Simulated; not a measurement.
**Charge state 0 of N_i (6-fold void) in AlN (F-43m)**

Aim: the structure, spin and electronic states of N_i (6-fold void) in AlN (F-43m) with charge 0. The model is a cell of 54 host atoms with 1 N put in.

Main program and level: unnamed code; plane-wave PAW DFT, r2SCAN; relaxation and single points of a defect supercell.

### Step 1. The starting structure

The cell holds 55 atoms: 27 Al and 28 N. Its edges and angles: a = 9.270 Å, b = 9.270 Å, c = 9.270 Å, α = 60.0°, β = 60.0°, γ = 60.0°. It derives from AlN (space group F-43m). Nearest the centre at fractional (0.875, 0.208, 0.208): N55 at 0.00 Å, N2 at 1.81 Å, N40 at 1.81 Å, N44 at 1.81 Å, Al7 at 1.81 Å, Al3 at 1.81 Å, Al45 at 1.81 Å, Al1 at 2.84 Å.

Coordinates:

```xyz
55
Lattice="0.0000 6.5546 6.5546 6.5546 0.0000 6.5546 6.5546 6.5546 0.0000" Properties=species:S:1:pos:R:3 pbc="T T T"
Al    0.0000    0.0000    0.0000
N     1.0924    1.0924    1.0924
Al    2.1849    2.1849    0.0000
N     3.2773    3.2773    1.0924
Al    4.3698    4.3698    0.0000
N     5.4622    5.4622    1.0924
Al    2.1849    0.0000    2.1849
N     3.2773    1.0924    3.2773
Al    4.3698    2.1849    2.1849
N     5.4622    3.2773    3.2773
Al    6.5546    4.3698    2.1849
N     7.6471    5.4622    3.2773
Al    4.3698    0.0000    4.3698
N     5.4622    1.0924    5.4622
Al    6.5546    2.1849    4.3698
N     7.6471    3.2773    5.4622
Al    8.7395    4.3698    4.3698
N     9.8320    5.4622    5.4622
Al    0.0000    2.1849    2.1849
N     1.0924    3.2773    3.2773
Al    2.1849    4.3698    2.1849
N     3.2773    5.4622    3.2773
Al    4.3698    6.5546    2.1849
N     5.4622    7.6471    3.2773
Al    2.1849    2.1849    4.3698
N     3.2773    3.2773    5.4622
Al    4.3698    4.3698    4.3698
N     5.4622    5.4622    5.4622
Al    6.5546    6.5546    4.3698
N     7.6471    7.6471    5.4622
Al    4.3698    2.1849    6.5546
N     5.4622    3.2773    7.6471
Al    6.5546    4.3698    6.5546
N     7.6471    5.4622    7.6471
Al    8.7395    6.5546    6.5546
N     9.8320    7.6471    7.6471
Al    0.0000    4.3698    4.3698
N     1.0924    5.4622    5.4622
Al    2.1849    6.5546    4.3698
N     3.2773    7.6471    5.4622
Al    4.3698    8.7395    4.3698
N     5.4622    9.8320    5.4622
Al    2.1849    4.3698    6.5546
N     3.2773    5.4622    7.6471
Al    4.3698    6.5546    6.5546
N     5.4622    7.6471    7.6471
Al    6.5546    8.7395    6.5546
N     7.6471    9.8320    7.6471
Al    4.3698    4.3698    8.7395
N     5.4622    5.4622    9.8320
Al    6.5546    6.5546    8.7395
N     7.6471    7.6471    9.8320
Al    8.7395    8.7395    8.7395
N     9.8320    9.8320    9.8320
N     2.7311    7.1009    7.1009
```

Screening for the image-charge correction: ε∞ = 4.64, ε0 = 8.52, computed on the host (DFPT, PBEsol, on the r2SCAN cell), and a cell off the functional's own equilibrium shifts the ionic part.

The cell's shortest repeat is 9.3 Å.

Spin is on, and the cell's moment is fixed at 1 μB.

### Step 2. Geometry, r2SCAN

Each atom starts 0.05 Å or so off its site in a random direction: a symmetric start keeps its symmetry, and would miss off-centre moves and Jahn–Teller distortions. Forces are taken at one point at (¼, ¼, ¼). The electron count is odd, so at least one spin is unpaired; this run locks the moment at 1 μB.

Input file q0_M1.relax/input.yaml:

```yaml
crystal:
  lattice:
    - [0.0, 6.55463774, 6.55463774]
    - [6.55463774, 0.0, 6.55463774]
    - [6.55463774, 6.55463774, 0.0]
  atoms:
    - { symbol: Al, position: [0.0, 0.0, 0.0] }
    - { symbol: "N", position: [0.08333333, 0.08333333, 0.08333333] }
    - { symbol: Al, position: [0.0, 0.0, 0.33333333] }
    - { symbol: "N", position: [0.08333333, 0.08333333, 0.41666667] }
    - { symbol: Al, position: [0.0, 0.0, 0.66666667] }
    - { symbol: "N", position: [0.08333333, 0.08333333, 0.75] }
    - { symbol: Al, position: [0.0, 0.33333333, 0.0] }
    - { symbol: "N", position: [0.08333333, 0.41666667, 0.08333333] }
    - { symbol: Al, position: [0.0, 0.33333333, 0.33333333] }
    - { symbol: "N", position: [0.08333333, 0.41666667, 0.41666667] }
    - { symbol: Al, position: [0.0, 0.33333333, 0.66666667] }
    - { symbol: "N", position: [0.08333333, 0.41666667, 0.75] }
    - { symbol: Al, position: [0.0, 0.66666667, 0.0] }
    - { symbol: "N", position: [0.08333333, 0.75, 0.08333333] }
    - { symbol: Al, position: [0.0, 0.66666667, 0.33333333] }
    - { symbol: "N", position: [0.08333333, 0.75, 0.41666667] }
    - { symbol: Al, position: [0.0, 0.66666667, 0.66666667] }
    - { symbol: "N", position: [0.08333333, 0.75, 0.75] }
    - { symbol: Al, position: [0.33333333, 0.0, 0.0] }
    - { symbol: "N", position: [0.41666667, 0.08333333, 0.08333333] }
    - { symbol: Al, position: [0.33333333, 0.0, 0.33333333] }
    - { symbol: "N", position: [0.41666667, 0.08333333, 0.41666667] }
    - { symbol: Al, position: [0.33333333, 0.0, 0.66666667] }
    - { symbol: "N", position: [0.41666667, 0.08333333, 0.75] }
    - { symbol: Al, position: [0.33333333, 0.33333333, 0.0] }
    - { symbol: "N", position: [0.41666667, 0.41666667, 0.08333333] }
    - { symbol: Al, position: [0.33333333, 0.33333333, 0.33333333] }
    - { symbol: "N", position: [0.41666667, 0.41666667, 0.41666667] }
    - { symbol: Al, position: [0.33333333, 0.33333333, 0.66666667] }
    - { symbol: "N", position: [0.41666667, 0.41666667, 0.75] }
    - { symbol: Al, position: [0.33333333, 0.66666667, 0.0] }
    - { symbol: "N", position: [0.41666667, 0.75, 0.08333333] }
    - { symbol: Al, position: [0.33333333, 0.66666667, 0.33333333] }
    - { symbol: "N", position: [0.41666667, 0.75, 0.41666667] }
    - { symbol: Al, position: [0.33333333, 0.66666667, 0.66666667] }
    - { symbol: "N", position: [0.41666667, 0.75, 0.75] }
    - { symbol: Al, position: [0.66666667, 0.0, 0.0] }
    - { symbol: "N", position: [0.75, 0.08333333, 0.08333333] }
    - { symbol: Al, position: [0.66666667, 0.0, 0.33333333] }
    - { symbol: "N", position: [0.75, 0.08333333, 0.41666667] }
    - { symbol: Al, position: [0.66666667, 0.0, 0.66666667] }
    - { symbol: "N", position: [0.75, 0.08333333, 0.75] }
    - { symbol: Al, position: [0.66666667, 0.33333333, 0.0] }
    - { symbol: "N", position: [0.75, 0.41666667, 0.08333333] }
    - { symbol: Al, position: [0.66666667, 0.33333333, 0.33333333] }
    - { symbol: "N", position: [0.75, 0.41666667, 0.41666667] }
    - { symbol: Al, position: [0.66666667, 0.33333333, 0.66666667] }
    - { symbol: "N", position: [0.75, 0.41666667, 0.75] }
    - { symbol: Al, position: [0.66666667, 0.66666667, 0.0] }
    - { symbol: "N", position: [0.75, 0.75, 0.08333333] }
    - { symbol: Al, position: [0.66666667, 0.66666667, 0.33333333] }
    - { symbol: "N", position: [0.75, 0.75, 0.41666667] }
    - { symbol: Al, position: [0.66666667, 0.66666667, 0.66666667] }
    - { symbol: "N", position: [0.75, 0.75, 0.75] }
    - { symbol: "N", position: [0.875, 0.208333, 0.208333] }
  host:
    repeats: [3, 3, 3]
    atoms:
      - { symbol: Al, position: [0.0, 0.0, 0.0] }
      - { symbol: "N", position: [0.25, 0.25, 0.25] }
basis:
  ecutwfc: 500
  xc_grid: 2
hamiltonian:
  xc: r2scan
kpoints:
  mp_grid: { grid: [1, 1, 1], shift: [0.25, 0.25, 0.25] }
magnetization:
  spin_polarized: true
  initial_magnetization: 1
  spin_locking: { lock_magnetization: hard }
scf:
  occupations: { method: fixed }
  max_iter: 100
output:
  forces: true
  charged_corrections:
    epsilon: 4.64
    static_epsilon: 8.52
    defect_position: [0.875, 0.208333, 0.208333]
relax:
  f_tol: 0.02
  max_steps: 80
  random_displacement: { amplitude: 0.05, seed: 8680 }
checkpoint:
  write: "../q0_M1.relax.run"
  compress: false
  write_wavefunctions: true
  write_every: 100000
```

On the command line:

```sh
dft run input.yaml --threads 4 --pin off --max-ram 7536MiB --backend cpu --events-out ev --progress --plain --runs-dir out
```

Numbers of over 12 decimals in the logs are rounded to 6 here.

Log:

```text
[... repeated set-up lines and file paths are left out, and long positions are rounded to six places ...]
Warning: This run holds its total moment fixed (magnetization.spin_locking.lock_magnetization: hard) and mixes its density by anderson or broyden (scf.mixing.algorithm, typed or taken by auto). [...]
Engine: dft, aarch64-unknown-linux-gnu
Pseudopotentials: kind: paw
Pseudopotential: Al, paw, valence charge 3, recommended cutoff 500 eV (meta_gga), Al.paw
Pseudopotential: N, paw, valence charge 5, recommended cutoff 500 eV (meta_gga), N.paw
Functional definition: r2SCAN
  parameter k0 = 0.174
  parameter k1 = 0.065
  parameter a1 = 4.9479
  exchange = r2scan_x(k0 = k0, k1 = k1, a1 = a1)
  correlation = r2scan_c
Crystal: 55 atoms, lattice volume = 563.217 Å³
Basis set: ecut = 500 eV, 14331 PW (Γ), exchange–correlation on 144×144×144 points (8 copies of the dense FFT grid, shifted against one another)
Bands: 166, of which v1, the nominal top of the filled ones, is band 111 counted from 1 (110 counted from 0)
Symmetry: 1 space group operations
k-points: 1
Non-local potential: Al, projectors of the file, l = 0: 2, l = 1: 2, l = 2: 1
Non-local potential: N, projectors of the file, l = 0: 2, l = 1: 2, l = 2: 1
PAW form: soft (Blöchl's): semilocal exchange-correlation on the pseudo side does not see the compensation charge
PAW frozen core: Al, regenerated for the run's functional (the file was generated under x = pbe(κ = 0.804, μ = 0.219515), c = pbe(β = 0.066725))
PAW frozen core: N, regenerated for the run's functional (the file was generated under x = pbe(κ = 0.804, μ = 0.219515), c = pbe(β = 0.066725))
PAW one-centre angular grid: Al, 302 points (default); XC on 160 Gauss nodes
PAW one-centre angular grid: N, 302 points (default); XC on 160 Gauss nodes
Initial density: superposition of atomic densities (chi_scale 0.1, normalization cell, long waves kept (reshape's long-wave potential 0.17 eV rms))
Starting moments: Σ|m| = 1 μB on 55 of 55 sites
Initial wavefunctions: pseudopotential atomic-orbital guess
Functional: x = r2scan, c = r2scan; τ floored in thin density (d = 2e-4 eV/Å³)
SCF iter   1: F=—  HF=-25466.081819 eV  |F-HF|=—  |Δ(HF+E_count)|=         —  Δρ=6.89e-2 (↑6.89e-2 ↓6.88e-2)  dr2=1.29e2  dr2_τ=3.99e0  dr2_m=3.28e-1  M=1.000 μB ∫|m|=1.010 μB  β_m=1.20  ethr=3.10e-3  ⟨swp⟩=5.0  Hψ=1064  notcnv=0  defer=106
preconditioner: auto → Resta (q_TF=auto, 2.334 Å⁻¹)  ε∞=3.3  [insulator: Δε(μ)=0.521 eV  Ē_g=15.301 eV  n_scr=112 (ndim 8)  ℏωp=23.3 eV  f_vac=0.000  ε∞_Penn≈3.3]
spin=Collinear: Resta preconditioning applied to the charge; magnetization (m = ρ↑ − ρ↓) channel mixes plain (no charge-response kernel on spin).
SCF iter   2: F=—  HF=-25441.505178 eV  |F-HF|=—  |Δ(HF+E_count)|=    2.46e1  Δρ=3.59e-2 (↑3.59e-2 ↓3.57e-2)  dr2=3.54e1  dr2_τ=3.22e-1  dr2_m=2.26e-3  M=1.000 μB ∫|m|=1.122 μB  β_m=1.20  ethr=3.10e-3  ⟨swp⟩=3.0  Hψ=584  notcnv=0  defer=107  κ⁻¹=1.0e0(r=1)
SCF iter   3: F=—  HF=-25437.459893 eV  |F-HF|=—  |Δ(HF+E_count)|=    4.05e0  Δρ=1.80e-2 (↑1.80e-2 ↓1.80e-2)  dr2=4.54e0  dr2_τ=4.94e-2  dr2_m=2.39e-3  M=1.000 μB ∫|m|=1.157 μB  β_m=1.20  ethr=3.10e-3  ⟨swp⟩=3.0  Hψ=524  notcnv=0  defer=105  κ⁻¹=6.6e-2(r=2)
SCF iter   4: F=—  HF=-25437.994551 eV  |F-HF|=—  |Δ(HF+E_count)|=   5.35e-1  Δρ=1.20e-2 (↑1.20e-2 ↓1.20e-2)  dr2=1.61e0  dr2_τ=2.45e-2  dr2_m=3.49e-4  M=1.000 μB ∫|m|=1.148 μB  β_m=1.20  ethr=2.05e-3  ⟨swp⟩=2.0  Hψ=294  notcnv=0  defer=107  κ⁻¹=6.0e-3(r=3)
SCF iter   5: F=—  HF=-25438.166378 eV  |F-HF|=—  |Δ(HF+E_count)|=   1.72e-1  Δρ=1.69e-3 (↑1.47e-3 ↓1.69e-3)  dr2=2.96e-2  dr2_τ=8.60e-4  dr2_m=1.18e-3  M=1.000 μB ∫|m|=1.134 μB  β_m=1.20  ethr=7.29e-4  ⟨swp⟩=2.0  Hψ=238  notcnv=0  defer=105  κ⁻¹=1.5e-4(r=4)
SCF iter   6: F=—  HF=-25438.171486 eV  |F-HF|=—  |Δ(HF+E_count)|=   5.11e-3  Δρ=9.08e-4 (↑9.08e-4 ↓8.91e-4)  dr2=9.47e-3  dr2_τ=1.67e-4  dr2_m=1.03e-4  M=1.000 μB ∫|m|=1.139 μB  β_m=1.20  ethr=1.34e-5  ⟨swp⟩=3.0  Hψ=459  notcnv=0  defer=107  κ⁻¹=1.3e-4(r=5)
SCF iter   7: F=—  HF=-25438.173046 eV  |F-HF|=—  |Δ(HF+E_count)|=   1.56e-3  Δρ=5.00e-4 (↑4.87e-4 ↓5.00e-4)  dr2=3.18e-3  dr2_τ=4.65e-5  dr2_m=2.34e-5  M=1.000 μB ∫|m|=1.139 μB  β_m=1.20  ethr=4.28e-6  ⟨swp⟩=2.0  Hψ=529  notcnv=0  defer=107  κ⁻¹=1.4e-5(r=6)
SCF iter   8: F=—  HF=-25438.173779 eV  |F-HF|=—  |Δ(HF+E_count)|=   7.33e-4  Δρ=1.64e-4 (↑1.64e-4 ↓1.64e-4)  dr2=4.15e-4  dr2_τ=7.83e-6  dr2_m=8.79e-6  M=1.000 μB ∫|m|=1.137 μB  β_m=1.20  ethr=1.44e-6  ⟨swp⟩=2.0  Hψ=457  notcnv=0  defer=107  κ⁻¹=4.7e-6(r=7)
SCF iter   9: F=—  HF=-25438.173970 eV  |F-HF|=—  |Δ(HF+E_count)|=   1.91e-4  Δρ=6.41e-5 (↑6.41e-5 ↓6.35e-5)  dr2=7.60e-5  dr2_τ=1.01e-6  dr2_m=5.62e-7  M=1.000 μB ∫|m|=1.137 μB  β_m=1.20  ethr=1.88e-7  ⟨swp⟩=2.0  Hψ=421  notcnv=0  defer=107  κ⁻¹=5.1e-7(r=8)
SCF iter  10: F=—  HF=-25438.173968 eV  |F-HF|=—  |Δ(HF+E_count)|=   2.71e-6  Δρ=3.45e-5 (↑3.39e-5 ↓3.45e-5)  dr2=1.77e-5  dr2_τ=3.21e-7  dr2_m=1.11e-7  M=1.000 μB ∫|m|=1.137 μB  β_m=1.20  ethr=3.44e-8  ⟨swp⟩=2.0  Hψ=453  notcnv=0  defer=107  κ⁻¹=5.0e-7(r=8)
[...]
relax step   9: F+E_penalty+E_count = -25445.10685642 eV  Δ(F+E_penalty+E_count) = -7.361e-1 eV  max|allowed force component| = 1.166e0 eV/Å  Δτ_max = 0.2000 Å  (8 SCF iters, dr2 threshold 1.00e-4 eV, accepted)
relax step  10: F+E_penalty+E_count = -25445.23463188 eV  Δ(F+E_penalty+E_count) = -1.278e-1 eV  max|allowed force component| = 3.613e-1 eV/Å  Δτ_max = 0.2000 Å  (8 SCF iters, dr2 threshold 1.00e-4 eV, accepted)
relax step  11: F+E_penalty+E_count = -25445.12479467 eV  Δ(F+E_penalty+E_count) = +1.098e-1 eV  max|allowed force component| = 9.465e-1 eV/Å  Δτ_max = 0.1613 Å  (8 SCF iters, dr2 threshold 1.25e-5 eV, rejected (line search))
relax step  12: F+E_penalty+E_count = -25445.25896127 eV  Δ(F+E_penalty+E_count) = -2.433e-2 eV  max|allowed force component| = 7.842e-2 eV/Å  Δτ_max = 0.0806 Å  (11 SCF iters, accepted)
relax step  13: F+E_penalty+E_count = -25445.24440198 eV  Δ(F+E_penalty+E_count) = +1.456e-2 eV  max|allowed force component| = 2.469e-1 eV/Å  Δτ_max = 0.1000 Å  (10 SCF iters, rejected (line search))
relax step  14: F+E_penalty+E_count = -25445.26082492 eV  Δ(F+E_penalty+E_count) = -1.864e-3 eV  max|allowed force component| = 2.467e-2 eV/Å  Δτ_max = 0.0236 Å  (10 SCF iters, accepted)
[...]
relax step  15: F+E_penalty+E_count = -25445.26097910 eV  Δ(F+E_penalty+E_count) = -1.542e-4 eV  max|allowed force component| = 1.311e-2 eV/Å  Δτ_max = 0.0050 Å  (7 SCF iters, accepted)
NSCF: frozen V_eff on 1 k-points
the band table was solved once a step of the walk had ended and its energy, with any forces and stress, was formed, with the checks that follow a solve (1964 applications of the Hamiltonian). They found nothing against the state; [...]
iter 1 solved again at ethr=1.58e-11 eV; its pass at ethr=3.10e-3 eV (dr2=3.50e-8 eV) is discarded
SCF iter   1: F=—  HF=-25445.260979 eV  |F-HF|=—  |Δ(HF+E_count)|=         —  Δρ=1.58e-6 (↑1.58e-6 ↓1.57e-6)  dr2=3.50e-8  dr2_τ=4.98e-10  dr2_m=5.66e-10  M=1.000 μB ∫|m|=1.134 μB  β_m=1.20  ethr=1.58e-11  ⟨swp⟩=1.0  Hψ=922  notcnv=0
SCF iter   2: F=-25445.260979 eV  HF=-25445.260979 eV  |F-HF|=7.41e-9  |Δ(HF+E_count)|=   7.72e-9  Δρ=1.10e-6 (↑1.10e-6 ↓1.10e-6)  dr2=1.81e-8  dr2_τ=1.89e-10  dr2_m=3.87e-11  M=1.000 μB ∫|m|=1.134 μB  ethr=1.58e-11  ⟨swp⟩=3.0  Hψ=677  notcnv=0
SCF 16 converged in 2 iterations: F = -25445.260979 eV  dr2 = 1.81e-8
NSCF: frozen V_eff on 1 k-points
the band table was solved once a step of the walk had ended and its energy, with any forces and stress, was formed, with the checks that follow a solve (1319 applications of the Hamiltonian). They found nothing against the state; [...]
SCF converged after 2 iterations
Stability not checked: this state was not tested for a lower state beside it, because the mixer in use, unlike msr1, does not test its closes by its own steps (another_mixer; see scf.mixing.algorithm and scf.lower_state_search)
Magnetization: 1.0000 μB (111.0000 up, 110.0000 down)
Absolute magnetization: 1.1376 μB (∫|ρ↑−ρ↓|, with the PAW one-centre terms)
Spin contamination: 0.0059 ħ² per cell (⟨S²⟩ above its minimum at these occupations)
Per-site moments (μB) at R_I (Å): [(7.5242067063130255e-6, 0.774580), (0.00487834, 0.764794), (-0.00220175, 0.774374), [... 52 left out ...]
Free energy (F): -25445.260979 eV
Harris-Foulkes:  -25445.260979 eV  (|F-HF|=7.41e-9)
Internal energy: -25445.260979 eV  (E = F + TS)
E sigma→0 (E₀):  -25445.260979 eV
Fermi energy:    8.236422 (↑ 8.017618, ↓ 8.236422) eV
--- Per-component energies (eV) ---
  E_band       = 336.095714
  E_kinetic    = 4494.043212
  E_local      = -6333.341589  (includes V_loc(G=0)·N_el)
  E_nonlocal   = 1515.047364
  E_hartree    = 2224.689140
  E_xc         = -2733.297651
  E_vxc        = -3307.887827  (∫ρ·V_xc dr)
  E_paw        = -16399.122676  (= ΣΔE_a)
  E_vpaw       = -658.921768  (= ΣTr[D̂ρ^β])
  E_aug_tail   = 0.000474  (compensation charges beyond the density's cutoff)
  E_vtau       = 177.777516  (kinetic-family band-sum trace: ∫τ·v_τ [+ j·A + Jᵃ·Aᵃ] dr)
  E_ewald      = -8210.828527
  E_core_change = -2.450726  (= ΣΔE_core)
  E_smearing   = -0.000000  (= −TS)
  E_closure    = 0.000000  (closes the sum)
  Σ components = -25445.260979   (vs F -25445.260979, Δ=0.00e0)
--- Forces (eV/Å), atoms counted from 1 ---
  atom   1  Al     0.00089460     0.00218562     0.00473778
  atom   2  N      0.00248974     0.00110137     0.00062929
  atom   3  Al    -0.00205661     0.00565893    -0.00148452
  [... 3 atoms left out ...]
  atom   7  Al    -0.00359026     0.00009833     0.00413870
  [... 30 atoms left out ...]
  atom  38  N     -0.00389491     0.00084755    -0.00160077
  atom  39  Al     0.00346621     0.00172895     0.00323201
  atom  40  N     -0.01387048     0.00170958     0.01209457
  [... 3 atoms left out ...]
  atom  44  N      0.00044211    -0.00047342     0.00488956
  atom  45  Al    -0.00349888     0.00251306    -0.00100011
  [... 9 atoms left out ...]
  atom  55  N      0.01215072    -0.00392552    -0.00280520
  max |Σ_I F_I| component: 5.48e-2 eV/Å
--- Band table (eV) ---
  k-point 0 ↑: bands = ["-12.6219", "-8.7431", "-8.0501", "-7.7146", [... 158 left out ...] "18.6213", "18.7486", "18.9381", "19.0135"]
  k-point 0 ↓: bands = ["-12.0571", "-8.7347", "-8.0409", "-7.6936", [... 158 left out ...] "18.6630", "18.7701", "18.9482", "19.0498"]
--- Relaxed structure (15 steps of the walk, 13 accepted, 0 SCFs on fresh bases) ---
  F+E_penalty+E_count = -25445.26097910 eV   max|allowed force component| = 1.311e-2 eV/Å
  atoms:
    - { symbol: Al, position: [0.003470, -0.001270, -0.003064] }
    - { symbol: N, position: [0.090577, 0.081014, 0.075588] }
    - { symbol: Al, position: [0.013956, -0.004975, 0.326343] }
    [... 3 atoms left out ...]
    - { symbol: Al, position: [-0.001528, 0.332118, -0.000388] }
    [... 30 atoms left out ...]
    - { symbol: N, position: [0.752070, 0.085160, 0.083531] }
    - { symbol: Al, position: [0.665388, -0.010855, 0.331799] }
    - { symbol: N, position: [0.769734, 0.008963, 0.445935] }
    [... 3 atoms left out ...]
    - { symbol: N, position: [0.748978, 0.433763, 0.066958] }
    - { symbol: Al, position: [0.650855, 0.388785, 0.310037] }
    [... 9 atoms left out ...]
    - { symbol: N, position: [0.790241, 0.170236, 0.343417] }
```

Elapsed: 4.5 min, on 4 threads of Arm Neoverse V1, shared host; peak memory 1.8 GiB; 18 min of CPU time.

The steps of the relaxation:

```csv
step,energy less that of the first step (eV),largest force component (eV/Å)
1,0.0000,6.5938
2,-2.7764,3.6668
3,-4.2489,1.1227
4,-4.6246,1.0743
5,-4.7962,0.8790
6,-5.1115,1.6704
7,-5.5744,1.8280
8,-6.1968,2.5176
9,-6.9329,1.1662
10,-7.0607,0.3613
11,-6.9508,0.9465
12,-7.0850,0.0784
13,-7.0704,0.2469
14,-7.0869,0.0247
15,-7.0870,0.0131
```

Relaxation steps 11, 13 were tried and not accepted.

The atoms that moved most (Å, from the sites as typed, ahead of the random displacement, the mean shift of all atoms taken out):

```
atom      dx      dy      dz  length
 N55   0.639   0.332  -0.805   1.080
 N40  -0.292   0.324  -0.358   0.564
Al45   0.214  -0.254   0.260   0.422
 N44   0.008  -0.112   0.106   0.154
Al41   0.019   0.077  -0.091   0.121
 N46   0.081  -0.028   0.083   0.119
Al39  -0.078  -0.016  -0.079   0.112
 Al3  -0.075   0.048   0.059   0.107
```

The largest force component ends at 0.0131 eV/Å, within the tolerance of 0.02 eV/Å. The energy fell by 7.09 eV, counted from the randomly displaced start.

Neighbours of N55 at the end:

| atom | distance (Å) |
| --- | --- |
| N40 | 1.363 |
| Al45 | 1.739 |
| Al3 | 1.877 |
| Al39 | 2.533 |
| N44 | 2.543 |
| N46 | 2.610 |
| Al41 | 2.650 |
| N2 | 2.727 |

Among the atoms that came to bonding distance: N40–N55 1.36 Å (from 1.81).

(Part 1 of 2 ends here.)

[Logs are printed without paths, hosts, clocks, repeated set-up lines and the standing remarks that a program may print on its own settings, such as how far it seeks lower states.]

[Hosts, paths, dates, database ids (printed as entryN), source tags and the programs' standing remarks are cut or masked in the printed files.]

[A defect's name tells the site on which it was built; relaxed atoms can leave that site.]

[For some hosts the program warned that the k-mesh of the response run may be too coarse for force constants and the static dielectric constant; such warnings are not shown here.]
